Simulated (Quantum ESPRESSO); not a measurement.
# Cu2O (Cuprite): band edges, effective masses and transport, part 3 of 5

How do electrons and holes move in Cu2O (Cuprite)? Find the band edges, their curvature and the transport coefficients against doping.

Quantum ESPRESSO 7.5; DFT PBEsol, scalar-relativistic, plane waves, PseudoDojo norm-conserving pseudopotentials.

So far, gap on the ground-state mesh (eV): step 2 (a first look on a coarse mesh) 0.464; step 3 (ground state) 0.463.

The database entry behind the starting cell differs from later determinations by our own check (0.1 to 0.3 % short, probably kX units), so it need not match the best structure at ambient conditions.

In doubt: a PseudoDojo file used here is known to give poor structures and forces, which bears on pressures, cells, forces and phonons.

### Step 4. Band mesh and path

A mesh of 12×12×12 points at fixed density shows where the extrema lie and feeds the interpolation.

File nscf.in:

```
&CONTROL
  verbosity = 'high'
  calculation = 'nscf'
  prefix      = 'x'
  outdir      = './tmp'
  pseudo_dir  = './pseudo'
/
&SYSTEM
  nbnd = 56
  ibrav       = 0
  nat         = 6
  ntyp        = 2
  ecutwfc     = 92.0
  occupations = 'fixed'
/
&ELECTRONS
  diago_full_acc = .true.
  diago_thr_init = 1.0d-9
  conv_thr         = 1.0d-12
  mixing_beta      = 0.7
  electron_maxstep = 100
/
ATOMIC_SPECIES
 Cu     63.5460  Cu.upf
 O      15.9990  O.upf
CELL_PARAMETERS angstrom
     4.260000000    0.000000000    0.000000000
     0.000000000    4.260000000    0.000000000
     0.000000000    0.000000000    4.260000000
ATOMIC_POSITIONS crystal
 Cu     0.250000000   0.250000000   0.250000000
 Cu     0.250000000   0.750000000   0.750000000
 Cu     0.750000000   0.750000000   0.250000000
 Cu     0.750000000   0.250000000   0.750000000
 O      0.000000000   0.000000000   0.000000000
 O      0.500000000   0.500000000   0.500000000
K_POINTS automatic
 12 12 12 0 0 0
```

Command:

```
$ OMP_NUM_THREADS=1 mpirun -n 4 pw.x -nk 4 -in nscf.in > nscf.out
```

What it wrote:

```text
[banner, memory and clock lines left out]
Program PWSCF v.7.5

     Atomic positions and unit cell read from directory:
     ./tmp/x.save/

     Message from routine setup:
     using ibrav=0 with symmetry is DISCOURAGED, use correct ibrav instead

     G-vector sticks info

     bravais-lattice index     =            0
     lattice parameter (alat)  =       8.0502  a.u.
     unit-cell volume          =     521.7055 (a.u.)^3
     number of atoms/cell      =            6
     number of atomic types    =            2
     number of electrons       =        88.00
     number of Kohn-Sham states=           56
     kinetic-energy cutoff     =      92.0000  Ry
     charge density cutoff     =     368.0000  Ry
     Exchange-correlation= PBESOL
                           (   1   4  10   8   0   0   0)

     celldm(1)=   8.050233  celldm(2)=   0.000000  celldm(3)=   0.000000
     celldm(4)=   0.000000  celldm(5)=   0.000000  celldm(6)=   0.000000

     crystal axes: (cart. coord. in units of alat)
               a(1) = (   1.000000   0.000000   0.000000 )
               a(2) = (   0.000000   1.000000   0.000000 )
               a(3) = (   0.000000   0.000000   1.000000 )

     reciprocal axes: (cart. coord. in units 2 pi/alat)
               b(1) = (  1.000000  0.000000  0.000000 )
               b(2) = (  0.000000  1.000000  0.000000 )
               b(3) = (  0.000000  0.000000  1.000000 )

     PseudoPot. # 1 for Cu read from file:
     ./pseudo/Cu.upf
     Pseudo is Norm-conserving + core correction, Zval = 19.0
     Using radial grid of 1492 points,  6 beta functions with:
                l(1) =   0
                l(2) =   0
                l(3) =   1
                l(4) =   1
                l(5) =   2
                l(6) =   2

     PseudoPot. # 2 for O  read from file:
     ./pseudo/O.upf
     Pseudo is Norm-conserving + core correction, Zval =  6.0
     Using radial grid of  936 points,  5 beta functions with:
                l(1) =   0
                l(2) =   0
                l(3) =   1
                l(4) =   1
                l(5) =   2

     atomic species   valence    mass     pseudopotential
     Cu               19.00    63.54600     Cu( 1.00)
     O                 6.00    15.99900     O ( 1.00)

     48 Sym. Ops., with inversion, found (24 have fractional translation)

   Cartesian axes

     site n.     atom                  positions (alat units)
         1        Cu     tau(   1) = (   0.2500000   0.2500000   0.2500000  )
         2        Cu     tau(   2) = (   0.2500000   0.7500000   0.7500000  )
         3        Cu     tau(   3) = (   0.7500000   0.7500000   0.2500000  )
         4        Cu     tau(   4) = (   0.7500000   0.2500000   0.7500000  )
         5        O      tau(   5) = (   0.0000000   0.0000000   0.0000000  )
         6        O      tau(   6) = (   0.5000000   0.5000000   0.5000000  )

   Crystallographic axes

     site n.     atom                  positions (cryst. coord.)
         1        Cu     tau(   1) = (  0.2500000  0.2500000  0.2500000  )
         2        Cu     tau(   2) = (  0.2500000  0.7500000  0.7500000  )
         3        Cu     tau(   3) = (  0.7500000  0.7500000  0.2500000  )
         4        Cu     tau(   4) = (  0.7500000  0.2500000  0.7500000  )
         5        O      tau(   5) = (  0.0000000  0.0000000  0.0000000  )
         6        O      tau(   6) = (  0.5000000  0.5000000  0.5000000  )

     number of k points=    84
                       cart. coord. in units 2pi/alat
        k(    1) = (   0.0000000   0.0000000   0.0000000), wk =   0.0011574
        k(    2) = (   0.0000000   0.0000000   0.0833333), wk =   0.0069444
        k(    3) = (   0.0000000   0.0000000   0.1666667), wk =   0.0069444
        k(    4) = (   0.0000000   0.0000000   0.2500000), wk =   0.0069444
        k(    5) = (   0.0000000   0.0000000   0.3333333), wk =   0.0069444
        k(    6) = (   0.0000000   0.0000000   0.4166667), wk =   0.0069444
        [...]

                       cryst. coord.
        k(    1) = (   0.0000000   0.0000000   0.0000000), wk =   0.0011574
        k(    2) = (   0.0000000   0.0000000   0.0833333), wk =   0.0069444
        k(    3) = (   0.0000000   0.0000000   0.1666667), wk =   0.0069444
        k(    4) = (   0.0000000   0.0000000   0.2500000), wk =   0.0069444
        k(    5) = (   0.0000000   0.0000000   0.3333333), wk =   0.0069444
        k(    6) = (   0.0000000   0.0000000   0.4166667), wk =   0.0069444
        [...]

     Dense  grid:    62213 G-vectors     FFT dimensions: (  50,  50,  50)

     Dynamical RAM for                 wfc:       6.64 MB

     Dynamical RAM for     wfc (w. buffer):       6.64 MB

     Dynamical RAM for           str. fact:       1.90 MB

     Dynamical RAM for           local pot:       0.00 MB

     Dynamical RAM for          nlocal pot:      11.62 MB

     Dynamical RAM for                qrad:       3.08 MB

     Dynamical RAM for          rho,v,vnew:       5.71 MB

     Dynamical RAM for           G-vectors:       4.03 MB

     Dynamical RAM for          h,s,v(r/c):       0.57 MB

     Dynamical RAM for          <psi|beta>:       0.08 MB

     Dynamical RAM for                 psi:      13.29 MB

     Dynamical RAM for                hpsi:      13.29 MB

     Dynamical RAM for      wfcinit/wfcrot:      13.36 MB

     The potential is recalculated from file :
     ./tmp/x.save/charge-density

     Starting wfcs are   48 randomized atomic wfcs +    8 random wfcs

     Band Structure Calculation
     Davidson diagonalization with overlap

     Computing kpt #:     1  of    21 on this pool

     Computing kpt #:     2  of    21 on this pool

     Computing kpt #:     3  of    21 on this pool

     Computing kpt #:     4  of    21 on this pool

     Computing kpt #:     5  of    21 on this pool

     Computing kpt #:     6  of    21 on this pool

     Computing kpt #:     7  of    21 on this pool

     Computing kpt #:     8  of    21 on this pool

     Computing kpt #:     9  of    21 on this pool

     Computing kpt #:    10  of    21 on this pool

     Computing kpt #:    11  of    21 on this pool

     Computing kpt #:    12  of    21 on this pool

     Computing kpt #:    13  of    21 on this pool

     Computing kpt #:    14  of    21 on this pool

     Computing kpt #:    15  of    21 on this pool

     Computing kpt #:    16  of    21 on this pool

     Computing kpt #:    17  of    21 on this pool

     Computing kpt #:    18  of    21 on this pool

     Computing kpt #:    19  of    21 on this pool

     Computing kpt #:    20  of    21 on this pool

     Computing kpt #:    21  of    21 on this pool

     ethr =  1.00E-09,  avg # of iterations = 27.5

     End of band structure calculation

          k = 0.0000 0.0000 0.0000 (  7809 PWs)   bands (ev):

  -100.5238-100.5222-100.5222-100.5222 -58.3006 -58.2864 -58.2864 -58.2864
   -58.0135 -58.0135 -58.0057 -58.0057 -58.0057 -58.0023 -58.0023 -58.0023
    -8.9340  -8.1599   3.8239   3.8239   3.8239   6.2627   6.2825   6.2825
     6.2825   8.2310   8.2310   8.3209   8.3209   8.3209   9.2631   9.2631
     9.3693   9.3693   9.3693   9.4978   9.4978   9.4978   9.7584   9.7584
     9.7584  11.2135  11.2135  11.2135  11.6769  12.3455  12.3455  19.0482
    19.0482  19.0482  20.4336  20.4336  20.4336  21.6308  23.7546  23.7546

          k = 0.0000 0.0000 0.0833 (  7805 PWs)   bands (ev):

  -100.5238-100.5223-100.5222-100.5222 -58.3004 -58.2866 -58.2864 -58.2864
   -58.0134 -58.0133 -58.0059 -58.0057 -58.0057 -58.0025 -58.0024 -58.0024
    -8.9207  -8.1728   3.8414   3.8500   3.8500   5.9998   6.2110   6.2110
     6.5059   8.2431   8.2765   8.3217   8.3793   8.3793   9.2587   9.2682
     9.3538   9.3822   9.3822   9.4789   9.5078   9.5078   9.7098   9.7502
     9.7502  10.8826  11.1955  11.1955  11.7377  12.4650  12.6990  18.8751
    19.0130  19.0130  20.0077  20.2491  20.2491  21.9370  23.7927  23.8180

          k = 0.0000 0.0000 0.1667 (  7777 PWs)   bands (ev):

  -100.5237-100.5223-100.5222-100.5222 -58.2997 -58.2873 -58.2863 -58.2863
   -58.0130 -58.0127 -58.0062 -58.0056 -58.0056 -58.0031 -58.0025 -58.0025
    -8.8817  -8.2109   3.8947   3.9265   3.9265   5.6917   6.0242   6.0242
     6.7182   8.2799   8.3184   8.3917   8.5252   8.5252   9.2457   9.2832
     9.3080   9.4003   9.4003   9.4006   9.5555   9.5555   9.6144   9.7284
[...]
k = 0.0000 0.0000 0.2500 (  7785 PWs)   bands (ev):

  -100.5236-100.5225-100.5222-100.5222 -58.2986 -58.2885 -58.2863 -58.2863
[...]
9.7148   9.8422  11.0572  11.0572  12.2023  13.2826  13.7312  18.1294
    18.4855  18.7864  18.7864  19.4153  19.4153  23.2152  23.4133  24.2292

     [... levels at further points cut ...]
          k =-0.5000-0.5000-0.5000 (  7784 PWs)   bands (ev):

  -100.5227-100.5226-100.5226-100.5226 -58.3012 -58.2862 -58.2862 -58.2862
   -58.0127 -58.0127 -58.0127 -58.0027 -58.0027 -58.0025 -58.0025 -58.0025
    -8.7494  -8.2403   3.9220   3.9220   3.9220   5.3928   5.3928   5.3928
     7.9747   7.9747   7.9747   8.7097   8.7097   9.0058   9.0058   9.0058
     9.3047   9.3047   9.3047   9.5162   9.5162   9.5162   9.7053   9.7053
    10.1772  10.6751  10.6751  10.6751  13.5529  13.5529  13.5529  16.0211
    16.0211  16.0211  18.1449  18.8236  24.9913  24.9913  26.1437  26.1437

     highest occupied, lowest unoccupied level (ev):    11.2135   11.6769

     XML data file, pseudopotentials, collected wavefunctions
```

Wall time 2.1 min (4 MPI ranks of Arm Neoverse N1, shared host); peak memory 0.1 GiB; 8.3 min of CPU time.

This step gave:

- gap on the band mesh: 0.4634 eV

(Continued in part 4 of 5.)

[Launcher and loader lines and one remark on files are left out of these logs.]

[Logs are printed without paths, hosts, clocks, repeated set-up lines and the standing remarks that a program may print on its own settings, such as how far it seeks lower states.]

[Hosts, paths, dates, database ids (printed as entryN), source tags and the programs' standing remarks are cut or masked in the printed files.]
